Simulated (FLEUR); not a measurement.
# Collinear magnetic orders of TbCu with FLEUR

Does TbCu prefer parallel or opposed moments?

Calculated with FLEUR MaX-R8.1; PBE with U = 6 eV on Tb f; all-electron FLAPW, Dirac cores, scalar-relativistic bands.

This is a report of a sequence of runs, with most program output left out.

## Step 1: The structure

It takes space group Pm-3m (No. 221, cubic). The conventional cell has a = 3.456 Å, b = 3.456 Å, c = 3.456 Å, α = 90.00°, β = 90.00°, γ = 90.00°. Nearest to Tb lie 8 Cu at 2.99 Å. Cu has 8 Tb at 2.99 Å nearest. Farther neighbours are not listed.

The cell comes from a database of computed structures and need not be the stable phase.

## Step 2: Start 1: ferro +

The parallel start is the test of whether parallel moments hold. A Hubbard U acts on the open shell, since semilocal functionals spread its electrons too much.

The file n_mmp_mat seeds the f occupations with whole cubic orbitals by Hund's first rule, so that the U acts from the first pass. inpgen writes inp.xml from crystal.txt; cutoffs, mixing, functional, smearing and local orbitals are then set in the file. The k list default-1 (kpts.xml, not shown) is a Γ-centred 8×8×8 mesh; where the ranks do not divide the number of points, some are split in two of half the weight.

File inp.xml:

```
<?xml version="1.0" encoding="UTF-8" standalone="no"?>
<fleurInput fleurInputVersion="0.39">
   <comment>
      TbCu
   </comment>
   <calculationSetup>
      <cutoffs Kmax="3.6" Gmax="10.8" GmaxXC="10.8" numbands="0"/>
      <scfLoop itmax="130" minDistance="0.0001" maxIterBroyd="15" imix="Anderson" alpha="0.05" precondParam="0.0" spinf="2.0" sdNocoIR="T"/>
      <coreElectrons ctail="T" frcor="F" kcrel="0" coretail_lmax="0"/>
      <xcFunctional name="pbe" relativisticCorrections="F"/>
      <magnetism jspins="2"/>
      <soc l_soc="F" theta="0.0" phi="0.0" spav="F"/>
      <expertModes spex="0" secvar="F"/>
      <geometryOptimization l_f="F" forcealpha="1.0" forcemix="BFGS" epsdisp="0.00001" epsforce="0.00001"/>
      <ldaU l_linMix="F" mixParam="0.05" spinf="1.0"/>
   </calculationSetup>
   <cell>
      <bzIntegration valenceElectrons="30.0" mode="hist" fermiSmearingEnergy="0.00293995">
         <kPointListSelection listName="default-1"/>
         <xi:include xmlns:xi="http://www.w3.org/2001/XInclude" href="kpts.xml"> </xi:include>
      </bzIntegration>
      <xi:include xmlns:xi="http://www.w3.org/2001/XInclude" href="sym.xml"> </xi:include>
      <bulkLattice scale="1.0">
         <bravaisMatrix>
            <row-1>    6.5299608500833255     0.0000000000000000     0.0000000000000000</row-1>
            <row-2>    0.0000000000000000     6.5299608500833255     0.0000000000000000</row-2>
            <row-3>    0.0000000000000000     0.0000000000000000     6.5299608500833255</row-3>
         </bravaisMatrix>
      </bulkLattice>
   </cell>
   <atomSpecies>
      <species name="Terbium (T6.001" element="Tb" atomicNumber="65">
         <mtSphere radius="2.76" gridPoints="913" logIncrement="0.015"/>
         <atomicCutoffs lmax="10" lnonsphr="8"/>
         <electronConfig flipSpins="F">
            <coreConfig>(1s1/2) (2s1/2) (2p1/2) (2p3/2) (3s1/2) (3p1/2) (3p3/2) (4s1/2) (3d3/2) (3d5/2) (4p1/2) (4p3/2) (4d3/2) (4d5/2)</coreConfig>
            <valenceConfig>(5s1/2) (5p1/2) (5p3/2) (6s1/2) (4f5/2) (4f7/2)</valenceConfig>
            <stateOccupation state="(4f5/2)" spinUp="3.0" spinDown="0.8571428571429"/>
            <stateOccupation state="(4f7/2)" spinUp="4.0" spinDown="1.1428571428571"/>
         </electronConfig>
         <energyParameters s="6" p="6" d="5" f="4"/>
         <ldaU l="3" U="6.0" J="0.0" l_amf="F"/>
         <lo type="SCLO" l="0" n="5" eDeriv="0"/>
         <lo type="SCLO" l="1" n="5" eDeriv="0"/>
      </species>
      <species name="Copper (Cu)" element="Cu" atomicNumber="29">
         <mtSphere radius="2.76" gridPoints="913" logIncrement="0.014"/>
         <atomicCutoffs lmax="10" lnonsphr="8"/>
         <electronConfig flipSpins="F">
            <coreConfig>(1s1/2) (2s1/2) (2p1/2) (2p3/2) (3s1/2) (3p1/2) (3p3/2)</coreConfig>
            <valenceConfig>(4s1/2) (3d3/2) (3d5/2)</valenceConfig>
            <stateOccupation state="(4s1/2)" spinUp="0.500000" spinDown="0.500000"/>
         </electronConfig>
         <energyParameters s="4" p="4" d="3" f="4"/>
      </species>
   </atomSpecies>
   <atomGroups>
      <atomGroup species="Terbium (T6.001">
         <relPos label="                   1">1.000/2.000 1.000/2.000 1.000/2.000</relPos>
         <force calculate="T" relaxXYZ="TTT"/>
      </atomGroup>
      <atomGroup species="Copper (Cu)">
         <relPos label="                   2">.0000000000 .0000000000 .0000000000</relPos>
         <force calculate="T" relaxXYZ="TTT"/>
      </atomGroup>
   </atomGroups>
   <output dos="F" band="F" slice="F">
      <bandDOS minEnergy="-.5*Htr" maxEnergy="0.5*Htr" sigma="0.015" storeEVData="T"/>
      <plotting iplot="0" polar="F">
         <plot TwoD="T" vec1="  1.0  0.0  0.0" vec2="  0.0  1.0  0.0" vec3="  0.0  0.0  1.0" zero="  0.0  0.0  0.0" file="plot"/>
      </plotting>
      <moessbauerParams electricFieldGradient="F" isomerShift="F" coreHyperfine="F" valenceHyperfine="F"/>
   </output>
</fleurInput>
```

File crystal.txt:

```
TbCu
&input film=F cartesian=F /
3.45550647000  0.00000000000  0.00000000000
0.00000000000  3.45550647000  0.00000000000
0.00000000000  0.00000000000  3.45550647000
1.8897261246
1.0 1.0 1.0

2
65 0.50000000000  0.50000000000  0.50000000000 : 6.001
29 0.00000000000  0.00000000000  0.00000000000

&kpt div1=8 div2=8 div3=8 gamma=T /
```

On the command line:

```bash
> OMP_NUM_THREADS=1 inpgen -f crystal.txt > inpgen.log  # inp.xml is then edited as shown
> OMP_NUM_THREADS=1 mpirun -n 4 fleur_MPI > fleur.log
```

Wall time 22 s (4 MPI ranks of Arm Neoverse V1, shared host); peak memory 0.24 GiB; 89 s of CPU time.

Read from the output:

```
free energy                                                       : -363929.1922 eV
program's band gap on this mesh (in a metal only a level spacing) : 0.007170 eV
magnetization                                                     : 6.237 μB
final state                                                       : ferromagnetic
largest moment                                                    : 6.140 μB
```

After 25 cycles the largest moment stands at 6.14 μB.

## Step 3: Run 2 (antiferro q=(0,1/2,1/2) +-)

An opposed order shows whether neighbours prefer unlike signs.

This order needs a doubled cell of 4 atoms. The mesh is halved along the doubled vector, so that both cells sample the same points. The k list default-1 (kpts.xml, not shown) is a Γ-centred 8×4×8 mesh.

inp.xml: that of step 2 with these lines changed.

```diff
@@ -17,3 +17,3 @@
    <cell>
-      <bzIntegration valenceElectrons="30.0" mode="hist" fermiSmearingEnergy="0.00293995">
+      <bzIntegration valenceElectrons="60.0" mode="hist" fermiSmearingEnergy="0.00293995">
          <kPointListSelection listName="default-1"/>
@@ -25,4 +25,4 @@
             <row-1>    6.5299608500833255     0.0000000000000000     0.0000000000000000</row-1>
-            <row-2>    0.0000000000000000     6.5299608500833255     0.0000000000000000</row-2>
-            <row-3>    0.0000000000000000     0.0000000000000000     6.5299608500833255</row-3>
+            <row-2>    0.0000000000000000    13.0599217001666510     0.0000000000000000</row-2>
+            <row-3>    0.0000000000000000     6.5299608500833255     6.5299608500833255</row-3>
          </bravaisMatrix>
@@ -39,2 +39,16 @@
             <stateOccupation state="(4f7/2)" spinUp="4.0" spinDown="1.1428571428571"/>
+         </electronConfig>
+         <energyParameters s="6" p="6" d="5" f="4"/>
+         <ldaU l="3" U="6.0" J="0.0" l_amf="F"/>
+         <lo type="SCLO" l="0" n="5" eDeriv="0"/>
+         <lo type="SCLO" l="1" n="5" eDeriv="0"/>
+      </species>
+      <species name="Terbium (T-6.001" element="Tb" atomicNumber="65">
+         <mtSphere radius="2.76" gridPoints="913" logIncrement="0.015"/>
+         <atomicCutoffs lmax="10" lnonsphr="8"/>
+         <electronConfig flipSpins="F">
+            <coreConfig>(1s1/2) (2s1/2) (2p1/2) (2p3/2) (3s1/2) (3p1/2) (3p3/2) (4s1/2) (3d3/2) (3d5/2) (4p1/2) (4p3/2) (4d3/2) (4d5/2)</coreConfig>
+            <valenceConfig>(5s1/2) (5p1/2) (5p3/2) (6s1/2) (4f5/2) (4f7/2)</valenceConfig>
+            <stateOccupation state="(4f5/2)" spinUp="0.8571428571429" spinDown="3.0"/>
+            <stateOccupation state="(4f7/2)" spinUp="1.1428571428571" spinDown="4.0"/>
          </electronConfig>
@@ -58,3 +72,7 @@
       <atomGroup species="Terbium (T6.001">
-         <relPos label="                   1">1.000/2.000 1.000/2.000 1.000/2.000</relPos>
+         <relPos label="                   1">1.000/2.000 .0000000000 1.000/2.000</relPos>
+         <force calculate="T" relaxXYZ="TTT"/>
+      </atomGroup>
+      <atomGroup species="Terbium (T-6.001">
+         <relPos label="                   2">1.000/2.000 1.000/2.000 1.000/2.000</relPos>
          <force calculate="T" relaxXYZ="TTT"/>
@@ -62,3 +80,4 @@
       <atomGroup species="Copper (Cu)">
-         <relPos label="                   2">.0000000000 .0000000000 .0000000000</relPos>
+         <relPos label="                   3">.0000000000 .0000000000 .0000000000</relPos>
+         <relPos label="                   4">.0000000000 1.000/2.000 .0000000000</relPos>
          <force calculate="T" relaxXYZ="TTT"/>
```

File crystal.txt:

```
TbCu
&input film=F cartesian=F /
3.45550647000  0.00000000000  0.00000000000
0.00000000000  6.91101294000  0.00000000000
0.00000000000  3.45550647000  3.45550647000
1.8897261246
1.0 1.0 1.0

4
65 0.50000000000  0.00000000000  0.50000000000 : 6.001
65 0.50000000000  0.50000000000  0.50000000000 : -6.001
29 0.00000000000  0.00000000000  0.00000000000
29 0.00000000000  0.50000000000  0.00000000000

&kpt div1=8 div2=4 div3=8 gamma=T /
```

The job ended after 2.4 min (4 MPI ranks; peak memory 0.4 GiB; 9.7 min of CPU time).

Spin moment in the muffin-tin sphere by atom:

```csv
atom,spin moment in the muffin-tin sphere (μB)
Tb1,6.18
Tb2,-6.18
Cu3,0.00
Cu4,0.00
```

Read from the output:

| Property | Result |
| --- | --- |
| free energy | -727858.3953 eV |
| program's band gap on this mesh (in a metal only a level spacing) | 5.92e-7 eV |
| magnetization | 0 μB |
| final state | antiferromagnetic |

It lies 5.46 meV a seeded atom under the first start, and its largest moment is 6.18 μB against 6.14 μB.

## Step 4: Start 3: antiferro q=(0,0,1/2) +-

Reversing part of the moments tests the sign of the couplings between them.

The cell is doubled to 4 atoms to hold this order. The mesh is halved along the doubled vector, so that both cells sample the same points. The k list default-1 (kpts.xml, not shown) is a Γ-centred 8×8×4 mesh.

inp.xml: that of step 3 with these lines changed.

```diff
@@ -25,4 +25,4 @@
             <row-1>    6.5299608500833255     0.0000000000000000     0.0000000000000000</row-1>
-            <row-2>    0.0000000000000000    13.0599217001666510     0.0000000000000000</row-2>
-            <row-3>    0.0000000000000000     6.5299608500833255     6.5299608500833255</row-3>
+            <row-2>    0.0000000000000000     6.5299608500833255     0.0000000000000000</row-2>
+            <row-3>    0.0000000000000000     0.0000000000000000    13.0599217001666510</row-3>
          </bravaisMatrix>
@@ -72,3 +72,3 @@
       <atomGroup species="Terbium (T6.001">
-         <relPos label="                   1">1.000/2.000 .0000000000 1.000/2.000</relPos>
+         <relPos label="                   1">1.000/2.000 1.000/2.000 .0000000000</relPos>
          <force calculate="T" relaxXYZ="TTT"/>
@@ -80,4 +80,4 @@
       <atomGroup species="Copper (Cu)">
-         <relPos label="                   3">.0000000000 .0000000000 .0000000000</relPos>
-         <relPos label="                   4">.0000000000 1.000/2.000 .0000000000</relPos>
+         <relPos label="                   3">.0000000000 .0000000000 -1.000/4.000</relPos>
+         <relPos label="                   4">.0000000000 .0000000000 1.000/4.000</relPos>
          <force calculate="T" relaxXYZ="TTT"/>
```

File crystal.txt:

```
TbCu
&input film=F cartesian=F /
3.45550647000  0.00000000000  0.00000000000
0.00000000000  3.45550647000  0.00000000000
0.00000000000  0.00000000000  6.91101294000
1.8897261246
1.0 1.0 1.0

4
65 0.50000000000  0.50000000000  0.25000000000 : 6.001
65 0.50000000000  0.50000000000  0.75000000000 : -6.001
29 0.00000000000  0.00000000000  0.00000000000
29 0.00000000000  0.00000000000  0.50000000000

&kpt div1=8 div2=8 div3=4 gamma=T /
```

The job ended after 91 s (4 MPI ranks; peak memory 0.36 GiB; 6.1 min of CPU time).

Spin moment in the muffin-tin sphere by atom:

```csv
atom,spin moment in the muffin-tin sphere (μB)
Tb1,6.16
Tb2,-6.16
Cu3,0.00
Cu4,0.00
```

Numbers from this step:

| Quantity | Value |
| --- | --- |
| free energy | -727858.3851 eV |
| program's band gap on this mesh (in a metal only a level spacing) | 0.02430 eV |
| magnetization | 0 μB |
| final state | antiferromagnetic |

It lies 0.361 meV a seeded atom under the first start, and its largest moment is 6.16 μB against 6.14 μB.

## Step 5: Ranking

Free energies are divided by the number of seeded atoms, so that cells of unlike size compare. Wavevectors q in the names are fractions of the primitive cell's reciprocal vectors.

Orders:

```csv
start,final state,typed order kept,energy over the lowest (meV a seeded atom),largest sphere moment (μB),net moment (μB a primitive cell),mesh matched,CPU time (s)
ferro +,ferromagnetic,yes,5.461,6.14,6.237,yes,89.28
"antiferro q=(0,1/2,1/2) +-",antiferromagnetic,yes,0,6.176,0,yes,579.3
"antiferro q=(0,0,1/2) +-",antiferromagnetic,yes,5.1,6.157,0,yes,365
```

## Step 6: Spin–orbit coupling, moments along [001]

Spin–orbit coupling ties the spins to the lattice and lets orbital moments form.

A new self-consistent run of the start antiferro q=(0,1/2,1/2) +-, with the moments along z. Here n_mmp_mat seeds f states of whole m by Hund's three rules. The k list default-1 (kpts.xml, not shown) is a Γ-centred 8×4×8 mesh.

inp.xml: that of step 2 with these lines changed.

```diff
@@ -6,3 +6,3 @@
    <calculationSetup>
-      <cutoffs Kmax="3.6" Gmax="10.8" GmaxXC="10.8" numbands="0"/>
+      <cutoffs Kmax="3.6" Gmax="10.8" GmaxXC="10.8" numbands="140"/>
       <scfLoop itmax="130" minDistance="0.0001" maxIterBroyd="15" imix="Anderson" alpha="0.05" precondParam="0.0" spinf="2.0" sdNocoIR="T"/>
@@ -11,3 +11,3 @@
       <magnetism jspins="2"/>
-      <soc l_soc="F" theta="0.0" phi="0.0" spav="F"/>
+      <soc l_soc="T" theta="0.0" phi="0.0" spav="F"/>
       <expertModes spex="0" secvar="F"/>
@@ -17,3 +17,3 @@
    <cell>
-      <bzIntegration valenceElectrons="30.0" mode="hist" fermiSmearingEnergy="0.00293995">
+      <bzIntegration valenceElectrons="60.0" mode="hist" fermiSmearingEnergy="0.00293995">
          <kPointListSelection listName="default-1"/>
@@ -25,4 +25,4 @@
             <row-1>    6.5299608500833255     0.0000000000000000     0.0000000000000000</row-1>
-            <row-2>    0.0000000000000000     6.5299608500833255     0.0000000000000000</row-2>
-            <row-3>    0.0000000000000000     0.0000000000000000     6.5299608500833255</row-3>
+            <row-2>    0.0000000000000000    13.0599217001666510     0.0000000000000000</row-2>
+            <row-3>    0.0000000000000000     6.5299608500833255     6.5299608500833255</row-3>
          </bravaisMatrix>
@@ -39,2 +39,16 @@
             <stateOccupation state="(4f7/2)" spinUp="4.0" spinDown="1.1428571428571"/>
+         </electronConfig>
+         <energyParameters s="6" p="6" d="5" f="4"/>
+         <ldaU l="3" U="6.0" J="0.0" l_amf="F"/>
+         <lo type="SCLO" l="0" n="5" eDeriv="0"/>
+         <lo type="SCLO" l="1" n="5" eDeriv="0"/>
+      </species>
+      <species name="Terbium (T-6.001" element="Tb" atomicNumber="65">
+         <mtSphere radius="2.76" gridPoints="913" logIncrement="0.015"/>
+         <atomicCutoffs lmax="10" lnonsphr="8"/>
+         <electronConfig flipSpins="F">
+            <coreConfig>(1s1/2) (2s1/2) (2p1/2) (2p3/2) (3s1/2) (3p1/2) (3p3/2) (4s1/2) (3d3/2) (3d5/2) (4p1/2) (4p3/2) (4d3/2) (4d5/2)</coreConfig>
+            <valenceConfig>(5s1/2) (5p1/2) (5p3/2) (6s1/2) (4f5/2) (4f7/2)</valenceConfig>
+            <stateOccupation state="(4f5/2)" spinUp="0.8571428571429" spinDown="3.0"/>
+            <stateOccupation state="(4f7/2)" spinUp="1.1428571428571" spinDown="4.0"/>
          </electronConfig>
@@ -58,3 +72,7 @@
       <atomGroup species="Terbium (T6.001">
-         <relPos label="                   1">1.000/2.000 1.000/2.000 1.000/2.000</relPos>
+         <relPos label="                   1">1.000/2.000 .0000000000 1.000/2.000</relPos>
+         <force calculate="T" relaxXYZ="TTT"/>
+      </atomGroup>
+      <atomGroup species="Terbium (T-6.001">
+         <relPos label="                   2">1.000/2.000 1.000/2.000 1.000/2.000</relPos>
          <force calculate="T" relaxXYZ="TTT"/>
@@ -62,3 +80,4 @@
       <atomGroup species="Copper (Cu)">
-         <relPos label="                   2">.0000000000 .0000000000 .0000000000</relPos>
+         <relPos label="                   3">.0000000000 .0000000000 .0000000000</relPos>
+         <relPos label="                   4">.0000000000 1.000/2.000 .0000000000</relPos>
          <force calculate="T" relaxXYZ="TTT"/>
```

File crystal.txt:

```
TbCu
&input film=F cartesian=F /
3.45550647000  0.00000000000  0.00000000000
0.00000000000  6.91101294000  0.00000000000
0.00000000000  3.45550647000  3.45550647000
1.8897261246
1.0 1.0 1.0

4
65 0.50000000000  0.00000000000  0.50000000000 : 6.001
65 0.50000000000  0.50000000000  0.50000000000 : -6.001
29 0.00000000000  0.00000000000  0.00000000000
29 0.00000000000  0.50000000000  0.00000000000

&soc 0.0000000 0.0000000 /
&kpt div1=8 div2=4 div3=8 gamma=T /
```

Wall time 26 min (4 MPI ranks); peak memory 0.87 GiB.

Spin moment in the muffin-tin sphere by atom:

```csv
atom,spin moment in the muffin-tin sphere (μB)
Tb1,6.15
Tb2,-6.15
Cu3,0.00
Cu4,0.00
```

Read from the output:

| Item | Value |
| --- | --- |
| free energy | -727858.4979 eV |
| program's band gap on this mesh (in a metal only a level spacing) | 0 eV |
| magnetization | 0 μB |
| final state | antiferromagnetic |
| orbital moment along the spin | 2.949 μB |

Orbital moment in the sphere, along the spin axis by atom:

```csv
atom,"orbital moment in the sphere, along the spin axis (μB)"
Tb1,2.95
Tb2,-2.95
Cu3,0.00
Cu4,0.00
```

## Step 7: Outcome

```yaml
lowest_state_found: antiferromagnetic (typed antiferro q=(0,1/2,1/2) +-)
largest_site_spin_moment: 6.18 μB
next_finished_state: antiferromagnetic, 5.10 meV a seeded atom higher
orbital_moment_on_the_atom_of_largest_spin_along_its_spin_spin_orbit_run: 2.95 μB
spin_plus_orbital_moment: Tb 9.10 μB
```

The lowest state found is antiferromagnetic, reached from the start antiferro q=(0,1/2,1/2) +-, with moments up to 6.18 μB. The next finished state costs 5.1 meV a seeded atom. The orbital moment is parallel to the spin, as Hund's third rule has it for a shell over half filled. The f shell was seeded by Hund's rules, so the run need not end in the lowest state; crystal-field states that mix several m can carry less. This is the lowest of 3 finished starts, no proof of the ground state. Open f shells have many stationary orbital fillings, so the state need not be the lowest, and spin-only moments miss the orbital part.

[Logs and program files are shortened in this print: banners, set-up blocks, solver, clock and traceback lines can be left out without a mark of their own.]

[Logs are printed without paths, hosts, clocks, repeated set-up lines and the standing remarks that a program may print on its own settings, such as how far it seeks lower states.]

[Hosts, paths, dates, database ids (printed as entryN), source tags and the programs' standing remarks are cut or masked in the printed files.]

[Where a cell is said to come from a database of computed structures, the database is the Materials Project.]
